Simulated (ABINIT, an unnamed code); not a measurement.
# KF (Carobbiite): elastic constants by linear response, part 2 of 3

Wanted: the second derivatives of the energy of KF (Carobbiite) by strain, field and displacement.

ABINIT 10.8.3; DFT LDA, scalar-relativistic, plane waves, PseudoDojo norm-conserving pseudopotentials.

So far. Step 3 (Relaxing the cell and atoms): The volume changes by -10.1 % in this run and stands -10.1 % from the first cell. The relaxed cell has a = 5.158 Å (conventional setting).

## (6) Zone-centre response

The derivative of the wavefunctions by k comes first, since the response to a field is built on it; then the field and the displacements that symmetry doesn't supply are solved at q = 0. Strain perturbations add the elastic tensor; with an inversion centre the piezoelectric one vanishes.

It reads the wavefunctions written in step 4.

Contents of dfpt_gamma.abi:

```
ndtset 2

# common to the responses
getwfk_filepath "gso_WFK"
kptopt 2
nqpt 1
qpt 0.0 0.0 0.0
asr 0
chneut 0

# d/dk
rfelfd1 2
rfdir1 1 1 1
iscf1 -3
tolwfr1 1.0d-20

# displacements, field, strain
rfphon2 1
rfatpol2 1 2
rfdir2 1 1 1
rfelfd2 3
getddk2 1
rfstrs2 3
tolvrs2 1.0d-10
prtwf2 0

# basis, mesh and filling
ecut 42.0
ecutsm 3.0
ngkpt 8 8 8
nshiftk 1
shiftk 0.0 0.0 0.0
istwfk *1
occopt 1
nband 8
nstep 100
diemac 9.0
prtebands 0
prtgsr 0

# cell and atoms
acell 3*1.0 Angstrom
rprim 
    -2.579138471 0.0 2.579138471
    0.0 2.579138471 2.579138471
    -2.579138471 2.579138471 0.0
ntypat 2
znucl 19 9
natom 2
typat 1 2
xred 
    0.0 0.0 0.0
    0.5 0.5 0.5
pp_dirpath "./pseudo"
pseudos "K.upf, F.upf"
```

Run with:

```console
OMP_NUM_THREADS=1 mpirun -n 2 abinit dfpt_gamma.abi > dfpt_gamma.log
```

Numbers of over 12 decimals in the logs are rounded to 6 here.

dfpt_gamma.abo, the main output file:

```text
[banners, grids, parts of the stress and lines that vanish by symmetry left out]
- input  file    -> dfpt_gamma.abi
- output file    -> dfpt_gamma.abo
- root for input  files -> dfpt_gammai
[...]
DATASET    1 : space group Fm -3 m (#225); Bravais cF (face-center cubic)
[...]
nfft =       91125          nkpt =         260
[...]
DATASET    2 : space group Fm -3 m (#225); Bravais cF (face-center cubic)
[...]
nfft =       91125          nkpt =         260
[...]
== DATASET  1 ==================================================================
[...]
cutoff_energies: {ecut:  42.0, pawecutdg:  -1.0, }
[...]
-  9.00000   7.00000  201202                  znucl, zion, pspdat
[...]
Perturbation : derivative vs k along direction   1
[...]
-ETOT  1  -19.183121042678     -1.918E+01 2.693E+00 0.000E+00
 ETOT  2  -19.256242430148     -7.312E-02 9.261E-02 0.000E+00
 ETOT  3  -19.256875820450     -6.334E-04 1.440E-04 0.000E+00
 ETOT  4  -19.256884096174     -8.276E-06 2.357E-05 0.000E+00
 ETOT  5  -19.256884232634     -1.365E-07 9.278E-08 0.000E+00
[...]
At SCF step   14   max residual=  9.97E-21 < tolwfr=  1.00E-20 =>converged.
[...]
Perturbation : derivative vs k along direction   2
[...]
-ETOT  1  -19.183197139582     -1.918E+01 2.693E+00 0.000E+00
[...]
At SCF step   14   max residual=  9.97E-21 < tolwfr=  1.00E-20 =>converged.
[...]
Perturbation : derivative vs k along direction   3
[...]
-ETOT  1  -19.183121041213     -1.918E+01 2.693E+00 0.000E+00
[...]
At SCF step   14   max residual=  9.97E-21 < tolwfr=  1.00E-20 =>converged.
[...]
1        1       0.7305690950   -0.0000000000
     1        2      -0.3652845475    0.0000000000
     1        3      -0.3652845475   -0.0000000000
     2        1      -0.3652845475    0.0000000000
     2        2       0.7305690950   -0.0000000000
     2        3       0.3652845475   -0.0000000000
     3        1      -0.3652845475   -0.0000000000
     3        2       0.3652845475   -0.0000000000
     3        3       0.7305690951    0.0000000000
[...]
== DATASET  2 ==================================================================
[...]
cutoff_energies: {ecut:  42.0, pawecutdg:  -1.0, }
[...]
Perturbation : displacement of atom   1   along direction   1
[...]
-ETOT  1   3.080641     -1.523E+03 4.608E+00 3.690E+02
[...]
At SCF step   11       vres2   =  6.95E-12 < tolvrs=  1.00E-10 =>converged.
[...]
Perturbation : displacement of atom   2   along direction   1
[...]
-ETOT  1   4.155332     -4.600E+03 7.834E+00 2.709E+03
[...]
At SCF step   10       vres2   =  8.82E-12 < tolvrs=  1.00E-10 =>converged.
[...]
Perturbation : homogeneous electric field along direction   1
[...]
-ETOT  1  -22.338911247792     -2.234E+01 4.772E-01 1.093E+04
[...]
At SCF step   10       vres2   =  7.18E-11 < tolvrs=  1.00E-10 =>converged.
[...]
-ETOT  1   17.651280484338     -3.966E+01 8.849E+01 4.996E+04
[...]
At SCF step   11       vres2   =  1.00E-11 < tolvrs=  1.00E-10 =>converged.
[...]
-ETOT  1   17.650885862009     -3.966E+01 8.849E+01 4.995E+04
[...]
-ETOT  1   17.651542442989     -3.966E+01 8.849E+01 4.996E+04
[...]
-ETOT  1  0.665948     -2.871E+01 1.099E+01 1.751E+03
[...]
-ETOT  1  0.665972     -2.871E+01 1.099E+01 1.751E+03
[...]
At SCF step   10       vres2   =  3.05E-11 < tolvrs=  1.00E-10 =>converged.
[...]
-ETOT  1  0.665934     -2.871E+01 1.099E+01 1.751E+03
[...]
ETOT  9  0.106820     -2.441E-12 4.028E-14 1.361E-10
 ETOT 10  0.106820     -1.847E-13 1.401E-16 3.081E-11
 At SCF step   10       vres2   =  3.08E-11 < tolvrs=  1.00E-10 =>converged.
[...]
Dielectric tensor, in cartesian coordinates,
[...]
1    4   1    4         2.0953249692        -0.0000000000
   1    4   2    4         0.0000000000        -0.0000000000
   1    4   3    4         0.0000000000        -0.0000000000
   2    4   1    4         0.0000000000        -0.0000000000
   2    4   2    4         2.0953249692        -0.0000000000
   2    4   3    4         0.0000000000        -0.0000000000
   3    4   1    4         0.0000000000        -0.0000000000
   3    4   2    4         0.0000000000        -0.0000000000
   3    4   3    4         2.0953249692        -0.0000000000
  Effective charges, in cartesian coordinates,
[...]
1    1   1    4         1.1508364545         0.0000000000
   2    1   1    4         0.0000000000         0.0000000000
   3    1   1    4        -0.0000000000         0.0000000000
   1    2   1    4        -1.1508467536         0.0000000000
   2    2   1    4        -0.0000000000         0.0000000000
[...]
Effective charges, in cartesian coordinates,
[...]
Rigid-atom elastic tensor , in cartesian coordinates,
[...]
Rigid-atom proper piezoelectric tensor, in cartesian coordinates,
[...]
2    4   2    6         0.0000000000         0.0000000000
   2    4   3    6         0.0000000000         0.0000000000
   3    4   1    5         0.0000000000         0.0000000000
   3    4   2    5         0.0000000000         0.0000000000
   3    4   3    5         0.0000000000         0.0000000000
   3    4   1    6         0.0000000000         0.0000000000
   3    4   2    6         0.0000000000         0.0000000000
   3    4   3    6         0.0000000000         0.0000000000
  Phonon wavevector (reduced coordinates) :  0.00000  0.00000  0.00000
 Phonon energies in Hartree :
[...]
Phonon frequencies in cm-1    :
-  6.308685E-01  6.308686E-01  6.308688E-01  2.109690E+02  2.109690E+02
-  2.109690E+02
  Phonon at Gamma, with non-analyticity in the
[...]
Phonon energies in Hartree :
[...]
Phonon frequencies in cm-1    :
-  6.308685E-01  6.308686E-01  6.308689E-01  2.109690E+02  2.109690E+02
-  3.397124E+02
  Phonon at Gamma, with non-analyticity in the
[...]
Phonon energies in Hartree :
[...]
Phonon frequencies in cm-1    :
-  6.308685E-01  6.308687E-01  6.308688E-01  2.109690E+02  2.109690E+02
-  3.397124E+02
  Phonon at Gamma, with non-analyticity in the
[...]
Phonon energies in Hartree :
[...]
Phonon frequencies in cm-1    :
-  6.308686E-01  6.308686E-01  6.308688E-01  2.109690E+02  2.109690E+02
-  3.397124E+02
[...]
fcart2     0.0000000000E+00  0.0000000000E+00  0.0000000000E+00
           strten2     0.0000000000E+00  0.0000000000E+00  0.0000000000E+00
================================================================================
```

Numbers from this step:

* miss of the charge sum rule: 1.03e-5 e
* largest acoustic frequency at the zone centre before the sum rule: 0.63 cm⁻¹
* highest optical zone-centre mode (no LO-TO term): 211.0 cm⁻¹
* lowest optical zone-centre mode: 211.0 cm⁻¹
* mean high-frequency dielectric constant: 2.095
* largest Born charge in size (third of the trace): 1.151 e

Born charge (rows field, columns displacement), before the sum rule (e), principal values of the symmetric part by kind of site:

```csv
atom,atoms with these values,low,middle,high,mean
K1,1,1.15,1.15,1.15,1.15
F2,1,-1.15,-1.15,-1.15,-1.15
```

In full for K1:

```
1.15 0.00 0.00
0.00 1.15 0.00
0.00 0.00 1.15
```

High-frequency dielectric tensor:

```
2.10 0.00 0.00
0.00 2.10 0.00
0.00 0.00 2.10
```

The acoustic modes at Γ come out as far as 0.6 cm⁻¹ from zero, where they should vanish, a small numerical error; the Born charges miss their sum rule by 1.0e-5 e, which is good.

## (7) Zone-centre analysis

anaddb reads the merged derivatives, imposes the acoustic sum rule and charge neutrality, and adds the LO-TO term along chosen directions. Relaxed-ion constants follow from the clamped ones, the internal strain and the force constants.

Contents of anaddb.abi:

```
ddb_filepath "gamma_DDB"
output_file "anaddb.abo"
outdata_prefix "anaddb"
asr 1
chneut 1
enunit 2
eivec 1
nph1l 1
qph1l 0.0 0.0 0.0 1.0
dieflag 3
nph2l 3
qph2l 
    1.0 0.0 0.0 0.0
    0.0 0.0 1.0 0.0
    1.0 1.0 1.0 0.0
elaflag 3
instrflag 1
```

Contents of mrgddb.in:

```
gamma_DDB
merged
2
dfpt_gammao_DS2_DDB
gso_DDB
```

Run with:

```console
mrgddb < mrgddb.in > mrgddb.log
OMP_NUM_THREADS=1 anaddb anaddb.abi > anaddb.log
```

anaddb.abo, the main output file:

```text
[banners, grids, parts of the stress and lines that vanish by symmetry left out]
-outvars_anaddb: echo values of input variables ----------------------

 Flags :
[...]
Dielectric Tensor and Effective Charges
[...]
Effective charge tensors after
[...]
Phonon wavevector (reduced coordinates) :  0.00000  0.00000  0.00000
 Phonon energies in Hartree :
[...]
Phonon energies in meV     :
-  0.000000E+00  0.000000E+00  0.000000E+00  2.615669E+01  2.615669E+01
-  2.615669E+01
 Phonon frequencies in cm-1    :
-  0.000000E+00  0.000000E+00  0.000000E+00  2.109680E+02  2.109680E+02
-  2.109680E+02
 Phonon frequencies in Thz     :
-  0.000000E+00  0.000000E+00  0.000000E+00  6.324660E+00  6.324660E+00
-  6.324660E+00
 Phonon energies in Kelvin  :
-  0.000000E+00  0.000000E+00  0.000000E+00  3.035358E+02  3.035358E+02
-  3.035358E+02
[...]
-  1  0.00000000E+00  0.00000000E+00 -3.07287074E-03
-     0.00000000E+00  0.00000000E+00  0.00000000E+00
-  2  0.00000000E+00  0.00000000E+00 -3.07286886E-03
-     0.00000000E+00  0.00000000E+00  0.00000000E+00
[...]
-  1  0.00000000E+00 -3.07287074E-03  0.00000000E+00
-     0.00000000E+00  0.00000000E+00  0.00000000E+00
-  2  0.00000000E+00 -3.07286886E-03  0.00000000E+00
-     0.00000000E+00  0.00000000E+00  0.00000000E+00
[...]
-  1  3.07287074E-03  0.00000000E+00  0.00000000E+00
-     0.00000000E+00  0.00000000E+00  0.00000000E+00
-  2  3.07286886E-03  0.00000000E+00  0.00000000E+00
-     0.00000000E+00  0.00000000E+00  0.00000000E+00
[...]
-  1  0.00000000E+00  2.15232009E-07 -2.14202057E-03
-     0.00000000E+00  0.00000000E+00  0.00000000E+00
-  2  0.00000000E+00 -4.42943059E-07  4.40823438E-03
-     0.00000000E+00  0.00000000E+00  0.00000000E+00
[...]
-  1  0.00000000E+00  2.14202057E-03  2.15232126E-07
-     0.00000000E+00  0.00000000E+00  0.00000000E+00
-  2 -1.90191789E-07 -4.40823437E-03 -4.42943299E-07
-     0.00000000E+00  0.00000000E+00  0.00000000E+00
[...]
-  1  2.14202058E-03  0.00000000E+00  0.00000000E+00
-     0.00000000E+00  0.00000000E+00  0.00000000E+00
-  2 -4.40823439E-03  1.90192348E-07  0.00000000E+00
-     0.00000000E+00  0.00000000E+00  0.00000000E+00
[...]
-     1          0.000000     0.000000    -0.000000     0.000000
-     2          0.000000    -0.000000    -0.000000     0.000000
-     3          0.000000     0.000000    -0.000000     0.000000
-     4          0.000002     0.000155    -1.538084     1.538084
-     5          0.000066     1.538084     0.000155     1.538084
-     6          1.538084    -0.000066     0.000002     1.538084
[...]
-   1     Real    0.0000E+00  0.0000E+00  0.0000E+00  0.0000E+00  0.0000E+00  0.0000E+00  0.0000E+00
[...]
-   2     Real    0.0000E+00  0.0000E+00  0.0000E+00  0.0000E+00  0.0000E+00  0.0000E+00  0.0000E+00
[...]
-   3     Real    0.0000E+00  0.0000E+00  0.0000E+00  0.0000E+00  0.0000E+00  0.0000E+00  0.0000E+00
[...]
-   4     Real    0.0000E+00  5.7374E-13  5.6826E-05  0.0000E+00 -7.1811E-11 -5.7099E-09  5.6826E-05
[...]
-   5     Real    1.0578E-13  5.6826E-05  5.7374E-13  2.4517E-09  2.4635E-13  5.7099E-09  5.6826E-05
[...]
-   6     Real    5.6826E-05  1.0578E-13  0.0000E+00 -2.4517E-09  7.1565E-11  0.0000E+00  5.6826E-05
[...]
Phonon at Gamma, with non-analyticity in the
[...]
Phonon energies in Hartree :
[...]
Phonon energies in meV     :
-  0.000000E+00  0.000000E+00  0.000000E+00  2.615669E+01  2.615669E+01
-  4.211885E+01
 Phonon frequencies in cm-1    :
-  0.000000E+00  0.000000E+00  0.000000E+00  2.109680E+02  2.109680E+02
-  3.397114E+02
 Phonon frequencies in Thz     :
-  0.000000E+00  0.000000E+00  0.000000E+00  6.324660E+00  6.324660E+00
-  1.018429E+01
 Phonon energies in Kelvin  :
-  0.000000E+00  0.000000E+00  0.000000E+00  3.035358E+02  3.035358E+02
-  4.887690E+02
[...]
-  1  0.00000000E+00  0.00000000E+00 -3.07287074E-03
-     0.00000000E+00  0.00000000E+00  0.00000000E+00
-  2  0.00000000E+00  0.00000000E+00 -3.07286886E-03
-     0.00000000E+00  0.00000000E+00  0.00000000E+00
[...]
Phonon at Gamma, with non-analyticity in the
[...]
Phonon energies in Hartree :
[...]
Phonon energies in meV     :
-  0.000000E+00  0.000000E+00  0.000000E+00  2.615669E+01  2.615669E+01
-  4.211885E+01
 Phonon frequencies in cm-1    :
-  0.000000E+00  0.000000E+00  0.000000E+00  2.109680E+02  2.109680E+02
-  3.397114E+02
 Phonon frequencies in Thz     :
-  0.000000E+00  0.000000E+00  0.000000E+00  6.324660E+00  6.324660E+00
-  1.018429E+01
 Phonon energies in Kelvin  :
-  0.000000E+00  0.000000E+00  0.000000E+00  3.035358E+02  3.035358E+02
-  4.887690E+02
[...]
Phonon at Gamma, with non-analyticity in the
[...]
Phonon energies in Hartree :
[...]
Phonon energies in meV     :
-  0.000000E+00  0.000000E+00  0.000000E+00  2.615669E+01  2.615669E+01
-  4.211885E+01
 Phonon frequencies in cm-1    :
-  0.000000E+00  0.000000E+00  0.000000E+00  2.109680E+02  2.109680E+02
-  3.397114E+02
 Phonon frequencies in Thz     :
-  0.000000E+00  0.000000E+00  0.000000E+00  6.324660E+00  6.324660E+00
-  1.018429E+01
 Phonon energies in Kelvin  :
-  0.000000E+00  0.000000E+00  0.000000E+00  3.035358E+02  3.035358E+02
-  4.887690E+02
[...]
-  1  8.84048569E-06 -3.07274418E-03 -2.64353082E-05
-     0.00000000E+00  0.00000000E+00  0.00000000E+00
-  2  8.84009242E-06 -3.07274269E-03 -2.64356798E-05
-     0.00000000E+00  0.00000000E+00  0.00000000E+00
[...]
-  1  3.07285106E-03  8.78414439E-06  6.55501857E-06
-     0.00000000E+00  0.00000000E+00  0.00000000E+00
-  2  3.07284957E-03  8.78452658E-06  6.55540213E-06
-     0.00000000E+00  0.00000000E+00  0.00000000E+00
[...]
-  1  2.77341727E-04  1.35680139E-03 -1.63414311E-03
-     0.00000000E+00  0.00000000E+00  0.00000000E+00
-  2 -5.70763583E-04 -2.79226942E-03  3.36303300E-03
-     0.00000000E+00  0.00000000E+00  0.00000000E+00
[...]
-  1  1.72682261E-03 -1.10359629E-03 -6.23226325E-04
-     0.00000000E+00  0.00000000E+00  0.00000000E+00
-  2 -3.55376551E-03  2.27117852E-03  1.28258699E-03
-     0.00000000E+00  0.00000000E+00  0.00000000E+00
[...]
Direction                     Dielectric constant
[...]
Elastic Tensor (clamped ion) (unit:10^2GP):
[...]
Elastic Tensor (relaxed ion) (unit:10^2GP):
[...]
-0.0000000   0.0000000  -0.0000000   0.0000000   7.3678390  -0.0000000
   0.0000000   0.0000000   0.0000000  -0.0000000  -0.0000000   7.3678389
-
```

This step gave:

```
miss of the charge sum rule          : 1.00e-5 e
mean static dielectric constant      : 5.433
highest mode moved by the LO-TO term : 339.7 cm⁻¹
```

No LO-TO term; unit eigenvectors of the mass-weighted matrix, from anaddb's displacements. Modes at Γ, with each element's share of the kinetic energy:

```csv
mode,frequency (cm⁻¹),symmetry,K %,F %
1,0.0,acoustic,67,33
2,0.0,acoustic,67,33
3,0.0,acoustic,67,33
4,211.0,T1u,33,67
5,211.0,T1u,33,67
6,211.0,T1u,33,67
```

Displacements in mode 4 (211.0 cm⁻¹), the largest set to 1:
```
K1   0.00  0.00 -0.49
F2   0.00  0.00  1.00
```

Trace of the oscillator strength, degenerate modes summed. Lines of the infrared spectrum (strongest = 100):

```
position (cm⁻¹)  lines merged  IR intensity, relative
            211             3                     100
```

Static dielectric tensor (ions relaxed, fixed cell):

```
5.43 0.00 0.00
0.00 5.43 0.00
0.00 0.00 5.43
```

C, clamped ions (GPa):

```
96.71 17.44 17.44  0.00  0.00  0.00
17.44 96.71 17.44  0.00  0.00  0.00
17.44 17.44 96.71  0.00  0.00  0.00
 0.00  0.00  0.00 13.57  0.00  0.00
 0.00  0.00  0.00  0.00 13.57  0.00
 0.00  0.00  0.00  0.00  0.00 13.57
```

C, relaxed ions (GPa):

```
96.71 17.44 17.44  0.00  0.00  0.00
17.44 96.71 17.44  0.00  0.00  0.00
17.44 17.44 96.71  0.00  0.00  0.00
 0.00  0.00  0.00 13.57  0.00  0.00
 0.00  0.00  0.00  0.00 13.57  0.00
 0.00  0.00  0.00  0.00  0.00 13.57
```

The rule moves no optical mode by more than 0.1 cm⁻¹.

[end of part 2 of 3]

[Host names and launcher messages were left out of these logs when they were recorded.]

[Logs are printed without paths, hosts, clocks, repeated set-up lines and the standing remarks that a program may print on its own settings, such as how far it seeks lower states.]

[Hosts, paths, dates, database ids (printed as entryN), source tags and the programs' standing remarks are cut or masked in the printed files.]
